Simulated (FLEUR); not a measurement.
## Magnetic state of RbMnF3 from several starts

Aim: find out whether RbMnF3 carries moments, and which collinear order costs least.

Program: FLEUR MaX-R8.1. Level of theory: PBE with U = 4 eV on Mn d; all-electron FLAPW, Dirac cores, scalar-relativistic bands. Results are calculated unless marked as measured.

### Step 1. Starting point

The structure is cubic, space group Pm-3m (No. 221). Conventional cell: a = 4.232 Å, b = 4.232 Å, c = 4.232 Å, α = 90.00°, β = 90.00°, γ = 90.00°. Rb has 12 F at 2.99 Å nearest. Mn has 6 F at 2.12 Å nearest. Nearest to F lie 2 Mn at 2.12 Å and 4 Rb at 2.99 Å. Farther neighbours and most contacts between anions are not listed.

Coordinates:

```cif
data_structure
_symmetry_space_group_name_H-M 'Pm-3m'
_symmetry_Int_Tables_number 221
_cell_length_a 4.2325
_cell_length_b 4.2325
_cell_length_c 4.2325
_cell_angle_alpha 90.000
_cell_angle_beta 90.000
_cell_angle_gamma 90.000
_cell_volume 75.82
loop_
_atom_site_label
_atom_site_type_symbol
_atom_site_symmetry_multiplicity
_atom_site_Wyckoff_symbol
_atom_site_fract_x
_atom_site_fract_y
_atom_site_fract_z
_atom_site_occupancy
Rb1 Rb 1 a 0.00000 0.00000 0.00000 1
Mn1 Mn 1 b 0.50000 0.50000 0.50000 1
F1 F 3 c 0.50000 0.00000 0.50000 1
```

The cell comes from a database of computed structures and need not be the stable phase.

### Step 2. Start 1: ferro +

The parallel start comes first: it shows whether parallel moments hold. A Hubbard U acts on the open shell, since semilocal functionals spread its electrons too much.

inpgen writes inp.xml from crystal.txt; cutoffs, mixing, functional, smearing and local orbitals are then set in the file. The k list default-1 (kpts.xml, not shown) is a Γ-centred 6×6×6 mesh; where the ranks do not divide the number of points, some are split in two of half the weight.

Contents of inp.xml:

```
<?xml version="1.0" encoding="UTF-8" standalone="no"?>
<fleurInput fleurInputVersion="0.39">
   <comment>
      RbMnF3
   </comment>
   <calculationSetup>
      <cutoffs Kmax="4.26" Gmax="12.8" GmaxXC="12.8" numbands="0"/>
      <scfLoop itmax="120" minDistance="0.0001" maxIterBroyd="15" imix="Anderson" alpha="0.05" precondParam="0.0" spinf="2.0" sdNocoIR="T"/>
      <coreElectrons ctail="T" frcor="F" kcrel="0" coretail_lmax="0"/>
      <xcFunctional name="pbe" relativisticCorrections="F"/>
      <magnetism jspins="2"/>
      <soc l_soc="F" theta="0.0" phi="0.0" spav="F"/>
      <expertModes spex="0" secvar="F"/>
      <geometryOptimization l_f="F" forcealpha="1.0" forcemix="BFGS" epsdisp="0.00001" epsforce="0.00001"/>
      <ldaU l_linMix="F" mixParam="0.05" spinf="1.0"/>
   </calculationSetup>
   <cell>
      <bzIntegration valenceElectrons="45.0" mode="hist" fermiSmearingEnergy="0.00183747">
         <kPointListSelection listName="default-1"/>
         <xi:include xmlns:xi="http://www.w3.org/2001/XInclude" href="kpts.xml"> </xi:include>
      </bzIntegration>
      <xi:include xmlns:xi="http://www.w3.org/2001/XInclude" href="sym.xml"> </xi:include>
      <bulkLattice scale="1.0">
         <bravaisMatrix>
            <row-1>    7.9982131745996679     0.0000000000000000     0.0000000000000000</row-1>
            <row-2>    0.0000000000000000     7.9982131745996679     0.0000000000000000</row-2>
            <row-3>    0.0000000000000000     0.0000000000000000     7.9982131745996679</row-3>
         </bravaisMatrix>
      </bulkLattice>
   </cell>
   <atomSpecies>
      <species name="Rubidium (Rb)" element="Rb" atomicNumber="37">
         <mtSphere radius="2.8" gridPoints="925" logIncrement="0.014"/>
         <atomicCutoffs lmax="10" lnonsphr="8"/>
         <electronConfig flipSpins="F">
            <coreConfig>(1s1/2) (2s1/2) (2p1/2) (2p3/2) (3s1/2) (3p1/2) (3p3/2) (3d3/2) (3d5/2)</coreConfig>
            <valenceConfig>(4s1/2) (4p1/2) (4p3/2) (5s1/2)</valenceConfig>
            <stateOccupation state="(5s1/2)" spinUp="0.500000" spinDown="0.500000"/>
         </electronConfig>
         <energyParameters s="5" p="5" d="4" f="4"/>
         <lo type="SCLO" l="0" n="4" eDeriv="0"/>
         <lo type="SCLO" l="1" n="4" eDeriv="0"/>
      </species>
      <species name="Manganese 4.501" element="Mn" atomicNumber="25">
         <mtSphere radius="2.49" gridPoints="823" logIncrement="0.015"/>
         <atomicCutoffs lmax="10" lnonsphr="8"/>
         <electronConfig flipSpins="F">
            <coreConfig>(1s1/2) (2s1/2) (2p1/2) (2p3/2)</coreConfig>
            <valenceConfig>(3s1/2) (3p1/2) (3p3/2) (4s1/2) (3d3/2) (3d5/2)</valenceConfig>
            <stateOccupation state="(3d3/2)" spinUp="1.7505" spinDown="0.2495"/>
            <stateOccupation state="(3d5/2)" spinUp="3.0" spinDown="0.0"/>
         </electronConfig>
         <energyParameters s="4" p="4" d="3" f="4"/>
         <ldaU l="2" U="4.0" J="0.0" l_amf="F"/>
         <lo type="SCLO" l="0" n="3" eDeriv="0"/>
         <lo type="SCLO" l="1" n="3" eDeriv="0"/>
      </species>
      <species name="Fluorine (F)" element="F" atomicNumber="9">
         <mtSphere radius="1.41" gridPoints="467" logIncrement="0.023"/>
         <atomicCutoffs lmax="6" lnonsphr="4"/>
         <electronConfig flipSpins="F">
            <coreConfig>(1s1/2)</coreConfig>
            <valenceConfig>(2s1/2) (2p1/2) (2p3/2)</valenceConfig>
            <stateOccupation state="(2p1/2)" spinUp="0.833333" spinDown="0.833333"/>
            <stateOccupation state="(2p3/2)" spinUp="1.666667" spinDown="1.666667"/>
         </electronConfig>
         <energyParameters s="2" p="2" d="3" f="4"/>
      </species>
   </atomSpecies>
   <atomGroups>
      <atomGroup species="Rubidium (Rb)">
         <relPos label="                   1">.0000000000 .0000000000 .0000000000</relPos>
         <force calculate="T" relaxXYZ="TTT"/>
      </atomGroup>
      <atomGroup species="Manganese 4.501">
         <relPos label="                   2">1.000/2.000 1.000/2.000 1.000/2.000</relPos>
         <force calculate="T" relaxXYZ="TTT"/>
      </atomGroup>
      <atomGroup species="Fluorine (F)">
         <relPos label="                   3">1.000/2.000 .0000000000 1.000/2.000</relPos>
         <relPos label="                   4">1.000/2.000 1.000/2.000 .0000000000</relPos>
         <relPos label="                   5">.0000000000 1.000/2.000 1.000/2.000</relPos>
         <force calculate="T" relaxXYZ="TTT"/>
      </atomGroup>
   </atomGroups>
   <output dos="F" band="F" slice="F">
      <bandDOS minEnergy="-.5*Htr" maxEnergy="0.5*Htr" sigma="0.015" storeEVData="T"/>
      <plotting iplot="0" polar="F">
         <plot TwoD="T" vec1="  1.0  0.0  0.0" vec2="  0.0  1.0  0.0" vec3="  0.0  0.0  1.0" zero="  0.0  0.0  0.0" file="plot"/>
      </plotting>
      <moessbauerParams electricFieldGradient="F" isomerShift="F" coreHyperfine="F" valenceHyperfine="F"/>
   </output>
</fleurInput>
```

Contents of crystal.txt:

```
RbMnF3
&input film=F cartesian=F /
4.23247214000  0.00000000000  0.00000000000
0.00000000000  4.23247214000  0.00000000000
0.00000000000  0.00000000000  4.23247214000
1.8897261246
1.0 1.0 1.0

5
37 0.00000000000  0.00000000000  0.00000000000
25 0.50000000000  0.50000000000  0.50000000000 : 4.501
9 0.50000000000  0.00000000000  0.50000000000
9 0.50000000000  0.50000000000  0.00000000000
9 0.00000000000  0.50000000000  0.50000000000

&kpt div1=6 div2=6 div3=6 gamma=T /
```

Started as:

```console
OMP_NUM_THREADS=1 inpgen -f crystal.txt > inpgen.log  # inp.xml is then edited as shown
OMP_NUM_THREADS=1 mpirun -n 4 fleur_MPI > fleur.log
```

Log:

```text
Welcome to FLEUR        (www.flapw.de)
      MaX-Release 8.1          (www.max-centre.eu)

 ========== k-point set info ==========
 Selected k-point list: default-1
 k-point list type: mesh
 6 x 6 x 6
 Number of k points: 20

 ------------Calculation Setup---------------------------
 Number of MPI-tasks      :            4
 Number of PE/node        :            4
 Number of OMP-threads    :            1
 k-points in parallel     :            4
 pe's per k-point         :            1
 No of k-point loops      :            5
 Eigenvalue solver        :       lapack
 Number of basis functions:          721
 Approximate size of matrices (H+S) per k-point:         0.008 GB
 --------------------------------------------------------
 no density matrix found ... skipping LDA+U
 Reset of history
 Iteration:     1   Distance:      13.17660944 me/bohr^3
 Iteration:     2   Distance:      11.78524408 me/bohr^3
 Iteration:     3   Distance:      10.34612207 me/bohr^3
 Iteration:     4   Distance:       5.71013710 me/bohr^3
 Iteration:     5   Distance:       4.03019373 me/bohr^3
 Iteration:     6   Distance:       1.39099159 me/bohr^3
 Iteration:     7   Distance:       0.45181269 me/bohr^3
 Iteration:     8   Distance:       0.56210240 me/bohr^3
 Iteration:     9   Distance:       0.13231344 me/bohr^3
 Iteration:    10   Distance:       0.06237653 me/bohr^3
 Iteration:    11   Distance:       0.01690837 me/bohr^3
 Iteration:    12   Distance:       0.01311149 me/bohr^3
 Iteration:    13   Distance:       0.00403496 me/bohr^3
 Iteration:    14   Distance:       0.00172947 me/bohr^3
 Iteration:    15   Distance:       0.00105117 me/bohr^3
 Iteration:    16   Distance:       0.00009879 me/bohr^3

 ********************************************************************
 Run finished successfully
 Stop message:
   all done
 ********************************************************************

--- out.xml (last complete iteration) ---
<iteration numberForCurrentRun="   16" overallNumber="   16">
         [... left out ...]
         <bandgap value="3.0231193669" units="eV"/>
         <sumValenceSingleParticleEnergies value="-19.5839516775" units="Htr"/>
         <FermiEnergy value="0.1920293049" units="Htr"/>
         <valenceDensity>
            <mtCharges spin="1">
               <mtCharge atomType="1" total="3.8337204" s="0.9912094" p="2.8091915" d="0.0258462" f="0.0054840"/>
               <mtCharge atomType="2" total="9.2455071" s="1.1263099" p="3.1557614" d="4.8958306" f="0.0441208"/>
               <mtCharge atomType="3" total="2.8670394" s="0.8134057" p="2.0516528" d="0.0016831" f="0.0002453"/>
            </mtCharges>
            <mtCharges spin="2">
               <mtCharge atomType="1" total="3.8333091" s="0.9914483" p="2.8087479" d="0.0258881" f="0.0053510"/>
               <mtCharge atomType="2" total="4.5092362" s="1.0972316" p="3.1307171" d="0.2141882" f="0.0431824"/>
               <mtCharge atomType="3" total="2.8242473" s="0.8085512" p="2.0153898" d="0.0002321" f="0.0000586"/>
            </mtCharges>
            <spinDependentCharge spin="1" total="25.0000000" interstitial="3.3196543" mtSpheres="21.6803457"/>
            <spinDependentCharge spin="2" total="20.0000000" interstitial="3.1847129" mtSpheres="16.8152871"/>
            <totalCharge value="45.0000000000"/>
         </valenceDensity>
         [... left out ...]
         <allElectronCharges>
            <spinDependentCharge spin="1" total="47.0000000" interstitial="3.3196693" mtSpheres="43.6803307"/>
            <spinDependentCharge spin="2" total="42.0000000" interstitial="3.1847278" mtSpheres="38.8152722"/>
            <totalCharge value="88.9999999882"/>
         </allElectronCharges>
         <magneticMomentsInMTSpheres units="muBohr">
            <globalMagMoment atomType="1" vec="0.00000   0.00000   0.00041"/>
            <localMagMoment atomType="1" vec="0.00000   0.00000   0.00041"/>
            <globalMagMoment atomType="2" vec="0.00000   0.00000   4.73627"/>
            <localMagMoment atomType="2" vec="0.00000   0.00000   4.73627"/>
            <globalMagMoment atomType="3" vec="0.00000   0.00000   0.04279"/>
            <localMagMoment atomType="3" vec="0.00000   0.00000   0.04279"/>
         </magneticMomentsInMTSpheres>
         <moessbauerParams unitsHFF="kG" unitsIS="e/bohr^3" unitsEFG="Htr/bohr^2">
         </moessbauerParams>
         <totalEnergy value="    -4439.9515027603" units="Htr">
            <sumOfEigenvalues value="    -2565.8228798904">
               <coreElectrons value="-2546.2389282129"/>
               <valenceElectrons value="-19.5839516775"/>
            </sumOfEigenvalues>
            <densityCoulombPotentialIntegral value="-6864.7130263188"/>
            <densityEffectivePotentialIntegral value="-7104.3923551809"/>
            <chargeDenXCDenIntegral value="-184.6095665396"/>
            <FockExchangeEnergyValence value="0.0000000000"/>
            <FockExchangeEnergyCore value="0.0000000000"/>
            <atomTypeDependentContributions atomType="1">
               <electronNucleiInteractionDifferentMTs value="3593.8364413334"/>
               <MadelungTerm value="-13.5336072300"/>
            </atomTypeDependentContributions>
            <atomTypeDependentContributions atomType="2">
               <electronNucleiInteractionDifferentMTs value="1380.7650482323"/>
               <MadelungTerm value="-8.9547287701"/>
            </atomTypeDependentContributions>
            <atomTypeDependentContributions atomType="3">
               <electronNucleiInteractionDifferentMTs value="349.8482598247"/>
               <MadelungTerm value="-14.9703243208"/>
            </atomTypeDependentContributions>
            <dftUCorrection value="-0.3535113594"/>
            <tkbTimesEntropy value="0.0000000000"/>
            <freeEnergy value="-4439.9515027603"/>
            <extrapolationTo0K value="-4439.9515027603"/>
         </totalEnergy>
         <ldaUDensityMatrix>
            <densityMatrixFor spin="1" atomType="2" uIndex="1" l="2" U="4.00000000" J="0.00000000">
               (+0.98362,+0.00000) (+0.00000,+0.00000) (+0.00000,+0.00000) (+0.00000,+0.00000) (+0.02226,+0.00000)
               (+0.00000,+0.00000) (+0.96136,+0.00000) (+0.00000,+0.00000) (+0.00000,+0.00000) (+0.00000,+0.00000)
               (+0.00000,+0.00000) (+0.00000,+0.00000) (+1.00587,+0.00000) (+0.00000,+0.00000) (+0.00000,+0.00000)
               (+0.00000,+0.00000) (+0.00000,+0.00000) (+0.00000,+0.00000) (+0.96136,+0.00000) (+0.00000,+0.00000)
               (+0.02226,+0.00000) (+0.00000,+0.00000) (+0.00000,+0.00000) (+0.00000,+0.00000) (+0.98362,+0.00000)
            </densityMatrixFor>
            <densityMatrixFor spin="2" atomType="2" uIndex="1" l="2" U="4.00000000" J="0.00000000">
               (+0.04888,+0.00000) (+0.00000,+0.00000) (+0.00000,+0.00000) (+0.00000,+0.00000) (+0.03021,+0.00000)
               (+0.00000,+0.00000) (+0.01867,+0.00000) (+0.00000,+0.00000) (+0.00000,+0.00000) (+0.00000,+0.00000)
               (+0.00000,+0.00000) (+0.00000,+0.00000) (+0.07908,+0.00000) (+0.00000,+0.00000) (+0.00000,+0.00000)
               (+0.00000,+0.00000) (+0.00000,+0.00000) (+0.00000,+0.00000) (+0.01867,+0.00000) (+0.00000,+0.00000)
               (+0.03021,+0.00000) (+0.00000,+0.00000) (+0.00000,+0.00000) (+0.00000,+0.00000) (+0.04888,+0.00000)
            </densityMatrixFor>
         </ldaUDensityMatrix>
         <ldaUDensityMatrixConvergence>
            <distance spin="1" distance="0.000002"/>
            <distance spin="2" distance="0.000001"/>
         </ldaUDensityMatrixConvergence>
         <densityConvergence units="me/bohr^3">
            <chargeDensity spin="1" distance="0.0000841850"/>
            <chargeDensity spin="2" distance="0.0000414246"/>
            <overallChargeDensity distance="0.0000885819"/>
            <spinDensity distance="0.0000987901"/>
         </densityConvergence>
      </iteration>
```

Wall time 45 s (4 MPI ranks of Intel Xeon Platinum 8259CL at 2.50GHz (Skylake/Cascade Lake), shared host); peak memory 0.35 GiB.

Spin moment in the muffin-tin sphere by atom:

```csv
atom,spin moment in the muffin-tin sphere (μB)
Rb1,0.00
Mn2,4.74
F3,0.04
F4,0.04
F5,0.04
```

This step gave:

```yaml
free_energy: -120817.2353 eV
program_s_band_gap_on_this_mesh_in_a_metal_only_a_level_spacing: 3.023 eV
magnetization: 5 μB
final_state: ferromagnetic
```

After 16 cycles the largest moment stands at 4.74 μB.

[end of part 1 of 3]

[Logs and program files are shortened in this print: banners, set-up blocks, solver, clock and traceback lines can be left out without a mark of their own.]

[Logs are printed without paths, hosts, clocks, repeated set-up lines and the standing remarks that a program may print on its own settings, such as how far it seeks lower states.]

[Hosts, paths, dates, database ids (printed as entryN), source tags and the programs' standing remarks are cut or masked in the printed files.]

[Where a cell is said to come from a database of computed structures, the database is the Materials Project.]
